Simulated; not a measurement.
**Optical response of a layer of SnSe2**

Wanted: the polarisability per area and the absorbance of a SnSe2 sheet.

Calculated with an electronic-structure code; DFT, PBE, plane-wave PAW, default files, scalar-relativistic, independent-particle optical response without local fields.

This is a report of a sequence of runs, with most program output left out.

### Step 1. The starting structure

The cell holds 3 atoms: 1 Sn and 2 Se. Cell: a = 3.811 Å, b = 3.811 Å, c = 29.911 Å, α = 90.0°, β = 90.0°, γ = 120.0°. It derives from SnSe2. One layer cut from layered SnSe2. Vacuum lies along c. The height across the vacuum is the one that the program set for its solve, not the one typed.

### Step 2. Relaxation

The structure was built or cut out here, so it is relaxed before any spectrum is computed.

This step: DFT, PBE, plane-wave PAW, default files, scalar-relativistic, relaxation.

Contents of input.yaml:

```yaml
crystal:
  lattice:
    - [3.811, 0.0, 0.0]
    - [-1.9055, 3.30042281, 0.0]
    - [0.0, 0.0, 19.055728]
  atoms:
    - { symbol: Sn, position: [0.0, 0.0, 0.5] }
    - { symbol: Se, position: [0.33333333, 0.66666667, 0.41982127] }
    - { symbol: Se, position: [0.66666667, 0.33333333, 0.58017873] }
  periodic: [true, true, false]
kpoints:
  mp_grid: { grid: [8, 8, 1] }
scf:
  occupations: { method: fermi_dirac, width: 0.05 }
hamiltonian:
  xc: pbe
  pseudopotentials: { kind: paw }
output:
  forces: true
  stress: true
relax:
  f_tol: 0.02
  max_steps: 50
  cell: {}
```

On the command line:

```sh
$ dft run input.yaml --threads 4 --pin off --max-ram 8192MiB --backend cpu --events-out ev --progress --plain --runs-dir out
```

Elapsed: 7.5 s, on 4 threads of Arm Neoverse V2, shared host; peak memory 0.65 GiB.

With the open boundary the program solves in a cell lengthened to 29.9 Å along the normal; volumes below are of that cell.

Relaxation path:

| step | energy less that of the first step (eV) | largest force component (eV/Å) | volume (Å³) |
| --- | --- | --- | --- |
| 1 | 0.0000 | 0.8660 | 376.22 |
| 2 | 0.0436 | 1.0063 | 380.31 |
| 3 | -0.0847 | 0.0932 | 385.85 |
| 4 | -0.0859 | 0.0126 | 387.08 |
| 5* | -0.0863 | 0.0130 | 387.08 |

Relaxation steps marked * repeat the geometry before them on a plane-wave basis chosen anew for their cell, so energy and pressure can jump there. Relaxation step 2 was tried and not accepted.

Forces are held to the 12 operations that the run works with; a distortion that breaks them can't arise in this run.

| cell as run | before | after | change |
| --- | --- | --- | --- |
| a (Å) | 3.811 | 3.866 | +1.4 % |
| b (Å) | 3.811 | 3.866 | +1.4 % |

The atoms that moved most (Å, along periodic axes as changes of fractional coordinates times the final cell, across vacuum about the mean position):

| atom | dx | dy | dz | length |
| --- | --- | --- | --- | --- |
| Se2 | 0.000 | 0.000 | -0.069 | 0.069 |
| Se3 | 0.000 | 0.000 | 0.069 | 0.069 |

Final coordinates:

```cif
data_structure
_symmetry_space_group_name_H-M 'P 1'
_symmetry_Int_Tables_number 1
_cell_length_a 3.8656
_cell_length_b 3.8656
_cell_length_c 29.9115
_cell_angle_alpha 90.000
_cell_angle_beta 90.000
_cell_angle_gamma 120.000
_cell_volume 387.08
loop_
_atom_site_label
_atom_site_type_symbol
_atom_site_fract_x
_atom_site_fract_y
_atom_site_fract_z
_atom_site_occupancy
Sn1 Sn 0.00000 0.00000 0.31854 1
Se2 Se 0.33333 0.66667 0.26513 1
Se3 Se 0.66667 0.33333 0.37194 1
```

The relaxation ends with a largest force component of 0.013 eV/Å.

### Step 3. Ground state and bands

First the ground state: is it a metal or has it a gap?

This step: DFT, PBE, plane-wave PAW, default files, scalar-relativistic, ground state.

The cell differs from the one that the last finished run ended in (c 29.911 → 18.190 Å).

Contents of input.yaml:

```yaml
crystal:
  lattice:
    - [3.865570654, 0.0, 0.0]
    - [-1.932785327, 3.3476823865, 0.0]
    - [0.0, 0.0, 18.19]
  atoms:
    - { symbol: Sn, position: [0.0, 0.0, 0.5] }
    - { symbol: Se, position: [0.3333333333, 0.6666666667, 0.4121880472] }
    - { symbol: Se, position: [0.6666666667, 0.3333333333, 0.5878119528] }
kpoints:
  mp_grid: { grid: [8, 8, 1] }
  band_path:
    path:
      - [0.0, 0.0, 0.0]
      - [0.5, 0.0, 0.0]
      - [0.33333333, 0.33333333, 0.0]
      - [0.0, 0.0, 0.0]
    npoints: 20
scf:
  occupations: { method: fermi_dirac, width: 0.05 }
  n_extra_bands: 7
hamiltonian:
  xc: pbe
  pseudopotentials: { kind: paw }
output:
  forces: true
  stress: true
  populations: true
  write_bands: true
  write_density: true
  write_potential: true
  elf: true
  volumetric_format: npy
```

Elapsed: 2.8 s, on 4 threads; peak memory 0.55 GiB.

Read-outs, printed or worked out from the files:

* free energy: -16963.3842 eV
* Fermi energy: -1.021 eV
* gap by band count: 0.7803 eV
* electrons: 46
* symmetry operations: 12
* gap on the path: 0.7803 eV
* least direct gap on the path: 1.100 eV

There is a gap, 0.78 eV on the path, so no carriers' term is needed. The cell is left with forces up to 0.01 eV/Å after its relaxation.

Electronic bands along the path, in eV, zero at the Fermi level; v1 is the highest filled band, c1 the lowest empty one:

| point | v4 | v3 | v2 | v1 | c1 | c2 | c3 | c4 |
| --- | --- | --- | --- | --- | --- | --- | --- | --- |
| Γ | -0.88 | -0.88 | -0.50 | -0.50 | 1.09 | 2.64 | 4.16 | 4.16 |
| halfway | -2.23 | -1.93 | -1.19 | -0.51 | 1.39 | 3.64 | 5.04 | 5.04 |
| M | -2.63 | -2.56 | -1.08 | -0.73 | 0.37 | 3.67 | 5.00 | 5.29 |
| halfway | -3.38 | -2.87 | -1.24 | -1.05 | 1.11 | 4.66 | 4.83 | 5.30 |
| K | -3.93 | -3.56 | -1.21 | -1.21 | 1.38 | 4.84 | 4.84 | 6.11 |
| halfway | -3.10 | -1.81 | -1.29 | -0.86 | 1.70 | 4.24 | 4.62 | 5.14 |
| Γ | -0.88 | -0.88 | -0.50 | -0.50 | 1.09 | 2.64 | 4.16 | 4.16 |

ELF in the ca plane at fractional y = 0.000, with atoms of Sn within 0.2 Å of it. It is the smooth field of the valence electrons, not physical close to the nuclei.

Ten even steps from '0' (0.00) to '9' (0.72), each cell a mean:
```
00000000000000000023300233100000000000000000
00000000000000012344333344321000000000000000
00000000000000246777533467765310000000000000
00000000000001479998632479998520000000000000
00000000000002489998621479999631000000000000
00000000000001368998633478987420000000000000
00000000000000124565433356543100000000000000
00000000000000000133321333210000000000000000
00000000000000000023200132100000000000000000
```
Atoms in or near the plane, at fractional coordinates: Sn at (0.50, 0.00).

Valence density in the ca plane at fractional y = 0.000, with atoms of Sn within 0.2 Å of it. It is the smooth field of the valence electrons, not physical close to the nuclei.

Ten steps, logarithmic in the rise over the least value, from '0' (0 e/Å³) to '9' (13 e/Å³), each cell a mean:
```
00000000000000000012589731000000000000000000
00000000000000000112355421100000000000000000
00000000000000001122222222110000000000000000
00000000000000001222111122211000000000000000
00000000000000001222111122221000000000000000
00000000000000001222211122210000000000000000
00000000000000000112233321110000000000000000
00000000000000000012477531100000000000000000
00000000000000000012699741000000000000000000
```
Atoms in or near the plane, at fractional coordinates: Sn at (0.50, 0.00).

### Step 4. Spectrum

The spectrum is a sum over vertical transitions between filled and empty bands at the fixed density, so many empty bands are needed.

This step: DFT, PBE, plane-wave PAW, default files, scalar-relativistic, independent-particle optical response without local fields.

input.yaml, the sections that differ from step 3:

```yaml
kpoints:
  mp_grid: { grid: [8, 8, 1] }
scf:
  occupations: { method: fixed }
output:
  optics:
    e_range: [0, 20]
    de: 0.05
    sigma: 0.1
    nscf_kmesh: { grid: [15, 15, 1] }
    bands: { spectra_wanted_up_to: 20 }
# crystal, hamiltonian: as in step 3
```

It took 31 s on 4 threads; peak memory 1.4 GiB.

This step gave:

```
static polarisability along x                         : 5.327 Å
onset (0.5 % absorbance, or the direct gap if higher) : 1.359 eV
strongest absorbance peak                             : 4.444 eV
peak absorbance                                       : 24.20 %
least direct gap on the mesh                          : 1.116 eV
bands summed                                          : 96
spectra valid up to                                   : 26.40 eV
program's estimate of the k-sum error in Im epsilon   : 0.05 %
electrons in the f-sum                                : 21.03
```

The absorbance of the free sheet, E ∥ x or y has structure finer than the step of the table below, so its rows give means over 1 eV, whole bins alone (the curve runs from 0 to 20 eV). Peaks (eV: height): 3.3: 21.6, 4.5: 24.2, 5.7: 17.1, 6.0: 17.2, 8.4: 13.1.

Absorbance of the free sheet, E ∥ x or y against photon energy; means over each step:

| photon energy (eV) | absorbance of the free sheet, E ∥ x or y (%) |
| --- | --- |
| 1 | 0.168 |
| 2 | 3.25 |
| 3 | 12.1 |
| 4 | 14.5 |
| 5 | 14.9 |
| 6 | 14.4 |
| 7 | 5.91 |
| 8 | 8.77 |
| 9 | 8.66 |
| 10 | 4.84 |
| 11 | 5.54 |
| 12 | 4.28 |
| 13 | 3.81 |
| 14 | 2.91 |
| 15 | 2.52 |
| 16 | 1.65 |
| 17 | 1.88 |
| 18 | 1.47 |
| 19 | 1.25 |

The Im polarisability per area, E ∥ x or y has structure finer than the step of the table below, so its rows give means over 0.5 eV, whole bins alone (the curve runs from 0 to 20 eV). Peaks (eV: height): 3.30: 13.4, 4.45: 11.6, 5.65: 5.79, 8.35: 2.85.

Im polarisability per area, E ∥ x or y against photon energy; means over each step:

photon energy (eV), Im polarisability per area, E ∥ x or y (Å) and a bar:
```
      0.5        0.0 
      1.0        0.1 
      1.5        0.9 ###
      2.0        2.6 #########
      2.5        3.6 ############
      3.0        7.7 ##########################
      3.5        7.9 ###########################
      4.0        5.9 ####################
      4.5        8.8 ##############################
      5.0        5.5 ###################
      5.5        4.5 ################
      6.0        4.6 ################
      6.5        2.6 #########
      7.0        1.4 #####
      7.5        1.1 ####
      8.0        1.9 #######
      8.5        2.5 #########
      9.0        1.6 #####
      9.5        1.2 ####
     10.0        0.8 ###
     10.5        0.7 ##
     11.0        0.9 ###
     11.5        0.7 ##
     12.0        0.6 ##
     12.5        0.5 ##
     13.0        0.5 ##
     13.5        0.4 ##
     14.0        0.3 #
     14.5        0.3 #
     15.0        0.3 #
     15.5        0.2 #
     16.0        0.2 #
     16.5        0.2 #
     17.0        0.2 #
     17.5        0.1 
     18.0        0.1 
     18.5        0.1 
     19.0        0.1 
     19.5        0.1
```

Re polarisability per area, E ∥ x or y against photon energy:

| photon energy (eV) | Re polarisability per area, E ∥ x or y (Å) |
| --- | --- |
| 0.0 | 5.33 |
| 0.5 | 5.47 |
| 1.0 | 6.05 |
| 1.5 | 7.01 |
| 2.0 | 7.89 |
| 2.5 | 6.64 |
| 3.0 | 9.38 |
| 3.5 | 0.0279 |
| 4.0 | 2.07 |
| 4.5 | -1.37 |
| 5.0 | -1.74 |
| 5.5 | -0.252 |
| 6.0 | -1.51 |
| 6.5 | -3.70 |
| 7.0 | -1.89 |
| 7.5 | -1.22 |
| 8.0 | -0.00246 |
| 8.5 | -1.58 |
| 9.0 | -1.66 |
| 9.5 | -1.69 |
| 10.0 | -1.39 |
| 10.5 | -0.965 |
| 11.0 | -1.05 |
| 11.5 | -1.16 |
| 12.0 | -0.953 |
| 12.5 | -0.919 |
| 13.0 | -0.827 |
| 13.5 | -0.876 |
| 14.0 | -0.758 |
| 14.5 | -0.681 |
| 15.0 | -0.650 |
| 15.5 | -0.634 |
| 16.0 | -0.565 |
| 16.5 | -0.480 |
| 17.0 | -0.465 |
| 17.5 | -0.452 |
| 18.0 | -0.413 |
| 18.5 | -0.388 |
| 19.0 | -0.342 |
| 19.5 | -0.323 |
| 20.0 | -0.321 |

### Step 5. Static response with local fields

Perturbation theory gives the static response with local fields and the functional's kernel, and it needs no empty bands.

This step: DFT, PBE, plane-wave PAW, default files, scalar-relativistic, static field response by perturbation theory with local fields.

input.yaml, the sections that differ from step 4:

```yaml
crystal:
  lattice:
    - [3.865570654, 0.0, 0.0]
    - [-1.932785327, 3.3476823865, 0.0]
    - [0.0, 0.0, 18.19]
  atoms:
    - { symbol: Sn, position: [0.0, 0.0, 0.5] }
    - { symbol: Se, position: [0.3333333333, 0.6666666667, 0.4121880472] }
    - { symbol: Se, position: [0.6666666667, 0.3333333333, 0.5878119528] }
  periodic: [true, true, false]
dielectric: {}
# kpoints, scf, hamiltonian: as in step 4
# output: removed
```

Run time: 59 s. Hardware: 4 threads; peak memory 1.6 GiB.

This step gave:

- static polarisability along x: 4.991 Å

Polarisability per area with local fields (Å):

```
4.99 0.00 0.00
0.00 4.99 0.00
0.00 0.00 0.42
```

Diagonal elements. Born, by row:

| atom | Z*xx (e) | Z*yy (e) | Z*zz (e) |
| --- | --- | --- | --- |
| Sn1 | 4.981 | 4.981 | 0.289 |
| Se2 | -2.491 | -2.491 | -0.144 |
| Se3 | -2.491 | -2.491 | -0.144 |

The principal values of the polarisability per area with local fields are 0.42, 4.99 and 4.99 Å.

### Step 6. Outcome

```json
{
 "gap on the path": "0.780 eV",
 "least direct gap on the path": "1.10 eV",
 "static polarisability along x": "5.33 Å",
 "onset (0.5 % absorbance, or the direct gap if higher)": "1.36 eV",
 "strongest absorbance peak": "4.44 eV",
 "peak absorbance": "24.2 %",
 "static polarisability along x (static response with local fields)": "4.99 Å"
}
```

What this shows: At this level (PBE, independent particles) the SnSe2 sheet has a static in-plane polarisability of 5.33 Å (4.99 Å with local fields) and absorbs 4.7 % of green light at normal incidence. The gap is indirect (0.78 eV), so absorption without phonons can begin only at the direct gap of 1.10 eV. In the base run the highest peak of the absorbance is 24.2 % of normally incident light, at 4.44 eV (E ∥ x, up to 20 eV). With local fields and the functional's kernel the static response is 4.99 against 5.33 for independent particles (-6 %). In the base spectrum excitons and phonon-assisted transitions are missing, and so are local fields; PBE gaps are as a rule too small, which pulls the onset down and the polarisability up. In the base run ε includes the program's bounded estimate of what the bands above those summed add. Spin-orbit coupling is left out although heavy atoms are present. In the base run the cell is 18.2 Å high, and the in-plane polarisability is (ε − 1) times that height over 4π; a run in another cell uses its own height.

[Logs are printed without paths, hosts, clocks, repeated set-up lines and the standing remarks that a program may print on its own settings, such as how far it seeks lower states.]

[Hosts, paths, dates, database ids (printed as entryN), source tags and the programs' standing remarks are cut or masked in the printed files.]
